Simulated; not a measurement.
# YbSi2 (P6/mmm): phonon inputs changed, part 2 of 2

Which inputs matter for the phonons of YbSi2 (P6/mmm), and which break the run?

DFT PBEsol, scalar-relativistic, plane waves, PAW.

So far, highest frequency on the path or at a solved wavevector (cm⁻¹): step 3 (the dispersion) 474.

## (5) Test: SCF threshold 1e-07 eV

The change under test: SCF threshold 1e-07 eV. Left out, the threshold of a response run is 1e-10 eV or tighter, since second derivatives need a tighter ground state than energies do; the typed value is looser. Against the base run the input also has a 2×2×2 q mesh.

Contents of input.yaml:

```yaml
crystal:
  lattice:
    - [4.0022650225, 0.0, 0.0]
    - [-2.0011325113, 3.4660631822, 0.0]
    - [0.0, 0.0, 3.8108478866]
  atoms:
    - { symbol: Yb, position: [0.0, 0.0, 0.0] }
    - { symbol: Si, position: [0.3333333333, 0.6666666667, 0.5] }
    - { symbol: Si, position: [0.6666666667, 0.3333333333, 0.5] }
kpoints:
  mp_grid: { grid: [12, 12, 12] }
hamiltonian:
  xc: pbesol
scf:
  occupations: { method: methfessel_paxton, width: 0.2 }
  convergence: { dr2_threshold: 1.0e-07 }
output:
  eigenvalues: true
phonons:
  method: dfpt
  qmesh: [2, 2, 2]
  temperatures: { t_max: 1000, t_step: 50 }
  qpath:
    path:
      - [[0.0, 0.0, 0.0], [0.5, 0.0, 0.0], [0.33333333, 0.33333333, 0.0], [0.0, 0.0, 0.0], [0.0, 0.0, 0.5], [0.5, 0.0, 0.5], [0.33333333, 0.33333333, 0.5], [0.0, 0.0, 0.5]]
      - [[0.5, 0.0, 0.5], [0.5, 0.0, 0.0]]
      - [[0.33333333, 0.33333333, 0.5], [0.33333333, 0.33333333, 0.0]]
    npoints: 10
```

Run with:

```
dft run input.yaml --threads 8 --pin off --max-ram 14336MiB --backend cpu --events-out ev --progress --plain --runs-dir out
```

Numbers of over 12 decimals in the logs are rounded to 6 here.

Output:

```text
[...]
Crystal: 3 atoms, lattice volume = 52.864 Å³
Basis set: ecut = 420 eV, 1021 PW (Γ), exchange–correlation on 54×54×54 points (8 copies of the dense FFT grid, shifted against one another)
Bands: 20, of which v1, the nominal top of the filled ones, is band 16 counted from 1 (15 counted from 0)
Symmetry: 24 space group operations
k-points: 133 of 1728
[...]
SCF iter   1: F=—  HF=-14922.153354 eV  |F-HF|=—  |Δ(HF+E_count)|=         —  Δρ=1.93e-1  dr2=1.92e1  ethr=3.10e-3  ⟨swp⟩=6.2  Hψ=31612  notcnv=0
[...]
SCF iter  11: F=-14921.198379 eV  HF=-14921.198379 eV  |F-HF|=8.69e-9  |Δ(HF+E_count)|=   4.08e-9  S|Δr|=    0.00e0  Δρ=4.56e-6  dr2=1.34e-8  ethr=3.13e-10  ⟨swp⟩=16.1  Hψ=25967  notcnv=0
SCF 1 converged in 11 iterations: F = -14921.198379 eV  dr2 = 1.34e-8
[...]
SCF iter   3: F=-14921.198379 eV  HF=-14921.198379 eV  |F-HF|=4.05e-9  |Δ(HF+E_count)|=   1.23e-9  S|Δr|=    0.00e0  Δρ=2.27e-6  dr2=5.21e-9  ethr=2.29e-11  ⟨swp⟩=2.0  Hψ=6477  notcnv=0
SCF 2 converged in 3 iterations: F = -14921.198379 eV  dr2 = 5.21e-9
[...]
SCF converged after 11 iterations
[...]
Free energy (F): -14921.198379 eV
[...]
Internal energy: -14921.201748 eV  (E = F + TS)
E sigma→0 (E₀):  -14921.199221 eV
Entropy (-TS):   0.003369 eV (1.123 meV/atom)
Fermi energy:    13.068164 eV
[...]
--- Band table (eV; the first three rows and the last of 133) ---
  k-point 0: bands = [... 12 lower, 12.3393, 12.3393, 12.5108, 12.7245, 13.0916, 14.5800, 14.5800, 17.2502, ... 4 higher]
  k-point 1: bands = [... 12 lower, 12.3469, 12.3469, 12.5108, 13.1018, 13.1882, 14.3084, 14.3084, 17.6507, ... 4 higher]
  k-point 2: bands = [... 12 lower, 12.3716, 12.3716, 12.5110, 13.1359, 13.7717, 13.7717, 14.1040, 17.1490, ... 4 higher]
  k-point 132: bands = [... 12 lower, 12.3902, 12.4197, 12.4197, 12.4834, 14.3036, 16.5210, 16.5210, 17.6974, ... 4 higher]
[...]
ASR residual: 4.588e-3 → 0.000e0 eV/Å²; symmetrization residual: 2.050e-7 eV/Å²
  ASR residual per site (eV/Å²): 4.59e-3 7.94e-4 7.94e-4
  Γ frequencies (cm⁻¹): 0.00 0.00 0.00 100.07 190.02 190.02 230.21 453.99 453.99
--- Phonons (arbitrary-q DFPT): 4 irreducible q on the 2×2×2 mesh ---
[...]
interpolated dispersion: 93 rows × 9 modes
[...]
```

Elapsed: 63 s, on 8 threads of Intel Xeon Platinum 8488C (Sapphire Rapids), shared host; peak memory 1.3 GiB; 7.7 min of CPU time.

Numbers from this step:

```yaml
sum_rule_residual_before_enforcement: 0.004588 eV/Å²
highest_frequency_on_the_path_or_at_a_solved_wavevector: 472.7 cm⁻¹
mean_frequency: 222.1 cm⁻¹
debye_temperature_second_moment: 481 K
logarithmic_mean_frequency: 184.7 cm⁻¹
highest_optical_mode_at_the_zone_centre_no_lo_to_term: 454.0 cm⁻¹
lowest_mode_on_the_q_mesh_acoustic_modes_at_gamma_apart: 79.98 cm⁻¹
zero_point_energy_per_atom: 41.31 meV
heat_capacity_at_300_k: 22.20 J/(mol atoms K)
vibrational_entropy_at_300_k: 29.45 J/(mol atoms K)
```

Frequencies (cm⁻¹) solved at each irreducible wavevector; negative means imaginary. Frequencies by wavevector, by row:

```tsv
q in reciprocal lattice units	star	mode 1	mode 2	mode 3	mode 4	mode 5	mode 6	mode 7	mode 8	mode 9
0 0 0	1	0	0	0	100.1	190	190	230.2	454	454
0 0 -0.5	1	94.2	94.2	122.4	143.6	173.6	173.6	210.8	453.1	453.1
0 -0.5 0	3	87	96.3	107.5	164.2	172.1	186.8	313.9	417.3	454.6
0 -0.5 -0.5	3	80	103.4	123.1	176.2	194.5	218.1	328.3	403.9	468.5
```

Patterns of degenerate modes are one choice out of their space. Modes at Γ, with each element's share of the kinetic energy:

```tsv
mode	frequency (cm⁻¹)	symmetry	Yb %	Si %
1	0.0	acoustic	75	25
2	0.0	acoustic	75	25
3	0.0	acoustic	75	25
4	100.1	B1g	0	100
5	190.0	E1u	25	75
6	190.0	E1u	25	75
7	230.2	A2u	25	75
8	454.0	E2g	0	100
9	454.0	E2g	0	100
```

With SCF threshold 1e-07 eV the modes at Γ move by less than 0.1 cm⁻¹.

## (6) Test: cold smearing 0.2 eV

The change under test: cold smearing 0.2 eV. Smearing changes how the states near the Fermi level or the gap screen a displacement. Against the base run the input also has a 2×2×2 q mesh.

Edit input.yaml of step 5 so:

```diff
@@ -14,4 +14,3 @@
 scf:
-  occupations: { method: methfessel_paxton, width: 0.2 }
-  convergence: { dr2_threshold: 1.0e-07 }
+  occupations: { method: cold, width: 0.2 }
 output:
```

Output:

```text
[...]
Crystal: 3 atoms, lattice volume = 52.864 Å³
Basis set: ecut = 420 eV, 1021 PW (Γ), exchange–correlation on 54×54×54 points (8 copies of the dense FFT grid, shifted against one another)
Bands: 20, of which v1, the nominal top of the filled ones, is band 16 counted from 1 (15 counted from 0)
Symmetry: 24 space group operations
k-points: 133 of 1728
[...]
SCF iter   1: F=—  HF=-14922.065023 eV  |F-HF|=—  |Δ(HF+E_count)|=         —  Δρ=1.96e-1  dr2=1.97e1  ethr=3.10e-3  ⟨swp⟩=6.2  Hψ=31612  notcnv=0
[...]
SCF iter  26: F=-14921.140168 eV  HF=-14921.140168 eV  |F-HF|=3.64e-12  |Δ(HF+E_count)|=  6.55e-11  S|Δr|=    0.00e0  Δρ=1.05e-7  dr2=2.18e-12  ethr=1.00e-12  ⟨swp⟩=12.3  Hψ=20220  notcnv=0
SCF 1 converged in 26 iterations: F = -14921.140168 eV  dr2 = 2.18e-12
[...]
SCF iter  10: F=-14921.140168 eV  HF=-14921.140168 eV  |F-HF|=3.64e-12  |Δ(HF+E_count)|=  5.09e-11  S|Δr|=    0.00e0  Δρ=6.62e-8  dr2=1.85e-12  ethr=1.00e-12  ⟨swp⟩=2.9  Hψ=9593  notcnv=0
SCF 2 converged in 10 iterations: F = -14921.140168 eV  dr2 = 1.85e-12
[...]
SCF converged after 26 iterations
[...]
Free energy (F): -14921.140168 eV
[...]
Internal energy: -14921.436704 eV  (E = F + TS)
E sigma→0 (E₀):  -14921.239014 eV
Entropy (-TS):   0.296536 eV (98.845 meV/atom)
Fermi energy:    12.889964 eV
[...]
--- Band table (eV; the first three rows and the last of 133) ---
  k-point 0: bands = [... 12 lower, 12.5791, 12.5791, 12.7185, 12.9330, 13.2103, 14.5970, 14.5970, 17.2993, ... 4 higher]
  k-point 1: bands = [... 12 lower, 12.5861, 12.5861, 12.7185, 13.2161, 13.2748, 14.3325, 14.3325, 17.6952, ... 4 higher]
  k-point 2: bands = [... 12 lower, 12.6087, 12.6087, 12.7187, 13.2355, 13.8102, 13.8102, 14.1399, 17.1748, ... 4 higher]
  k-point 132: bands = [... 12 lower, 12.6237, 12.6628, 12.6628, 12.6839, 14.3270, 16.5245, 16.5245, 17.6820, ... 4 higher]
[...]
ASR residual: 3.993e-5 → 0.000e0 eV/Å²; symmetrization residual: 5.843e-6 eV/Å²
  ASR residual per site (eV/Å²): 3.99e-5 1.73e-5 1.73e-5
  Γ frequencies (cm⁻¹): 0.00 0.00 0.00 100.00 186.99 186.99 225.55 460.24 460.24
--- Phonons (arbitrary-q DFPT): 4 irreducible q on the 2×2×2 mesh ---
[...]
interpolated dispersion: 93 rows × 9 modes
[...]
```

Elapsed: 55 s, on 8 threads; peak memory 1.3 GiB.

This step gave:

| Property | Result |
| --- | --- |
| sum-rule residual before enforcement | 3.99e-5 eV/Å² |
| highest frequency on the path or at a solved wavevector | 473.9 cm⁻¹ |
| mean frequency | 221.1 cm⁻¹ |
| logarithmic mean frequency | 183.3 cm⁻¹ |
| highest optical mode at the zone centre (no LO-TO term) | 460.2 cm⁻¹ |
| lowest optical zone-centre mode | 100 cm⁻¹ |
| lowest mode on the q mesh (acoustic modes at Γ apart) | 79.75 cm⁻¹ |
| zero-point energy per atom | 41.11 meV |
| heat capacity at 300 K | 22.21 J/(mol atoms K) |
| vibrational entropy at 300 K | 29.64 J/(mol atoms K) |

Frequencies (cm⁻¹) solved at each irreducible wavevector; negative means imaginary. Frequencies by wavevector, by row:

```tsv
q in reciprocal lattice units	star	mode 1	mode 2	mode 3	mode 4	mode 5	mode 6	mode 7	mode 8	mode 9
0 0 0	1	0	0	0	100	187	187	225.6	460.2	460.2
0 0 -0.5	1	95.9	95.9	122.1	133.4	171.1	171.1	204.9	464.1	464.1
0 -0.5 0	3	91	95.1	105.1	163.2	165.8	183.4	319.3	412.3	461.7
0 -0.5 -0.5	3	79.8	102.6	120.7	171.6	184.9	211.9	325.1	406.5	468.4
```

Patterns of degenerate modes are one choice out of their space. The modes at Γ (shares of kinetic energy by element, %):

```tsv
mode	frequency (cm⁻¹)	symmetry	Yb %	Si %
1	0.0	acoustic	75	25
2	0.0	acoustic	75	25
3	0.0	acoustic	75	25
4	100.0	B1g	0	100
5	187.0	E1u	25	75
6	187.0	E1u	25	75
7	225.6	A2u	25	75
8	460.2	E2g	0	100
9	460.2	E2g	0	100
```

With cold smearing 0.2 eV the modes at Γ move by up to 6.2 cm⁻¹.

## (7) Results

| Item | Value |
| --- | --- |
| highest optical mode at the zone centre (no LO-TO term), base | 454 cm⁻¹ |
| lowest optical zone-centre mode, base | 100 cm⁻¹ |
| highest optical mode at the zone centre (no LO-TO term), SCF threshold 1e-07 eV | 454 cm⁻¹ |
| lowest optical zone-centre mode, SCF threshold 1e-07 eV | 100 cm⁻¹ |
| highest optical mode at the zone centre (no LO-TO term), cold smearing 0.2 eV | 460 cm⁻¹ |
| lowest optical zone-centre mode, cold smearing 0.2 eV | 100 cm⁻¹ |

What this shows: Of the tests that ran, the largest move (137.9 cm⁻¹) comes with a larger cell. With a larger cell the modes at Γ move by up to 137.9 cm⁻¹, and the result is not to be trusted. With SCF threshold 1e-07 eV the modes at Γ move by less than 0.1 cm⁻¹. With cold smearing 0.2 eV the modes at Γ move by up to 6.2 cm⁻¹. With no gap, or one that is small against the smearing, the frequencies hang on the k mesh and the smearing, most of all near Kohn anomalies. The phonon runs are without spin polarisation, although Yb often carries a moment. The 4f shell is treated without a U, so valence and screening may be off. Spin-orbit coupling is left out, which can matter for the heavy elements here. A phonon run warned that its eigensolver left some bands unconverged in a pass. These are harmonic frequencies at zero temperature: anharmonic shifts, linewidths and thermal expansion are left out.

[Logs are printed without paths, hosts, clocks, repeated set-up lines and the standing remarks that a program may print on its own settings, such as how far it seeks lower states.]

[Hosts, paths, dates, database ids (printed as entryN), source tags and the programs' standing remarks are cut or masked in the printed files.]
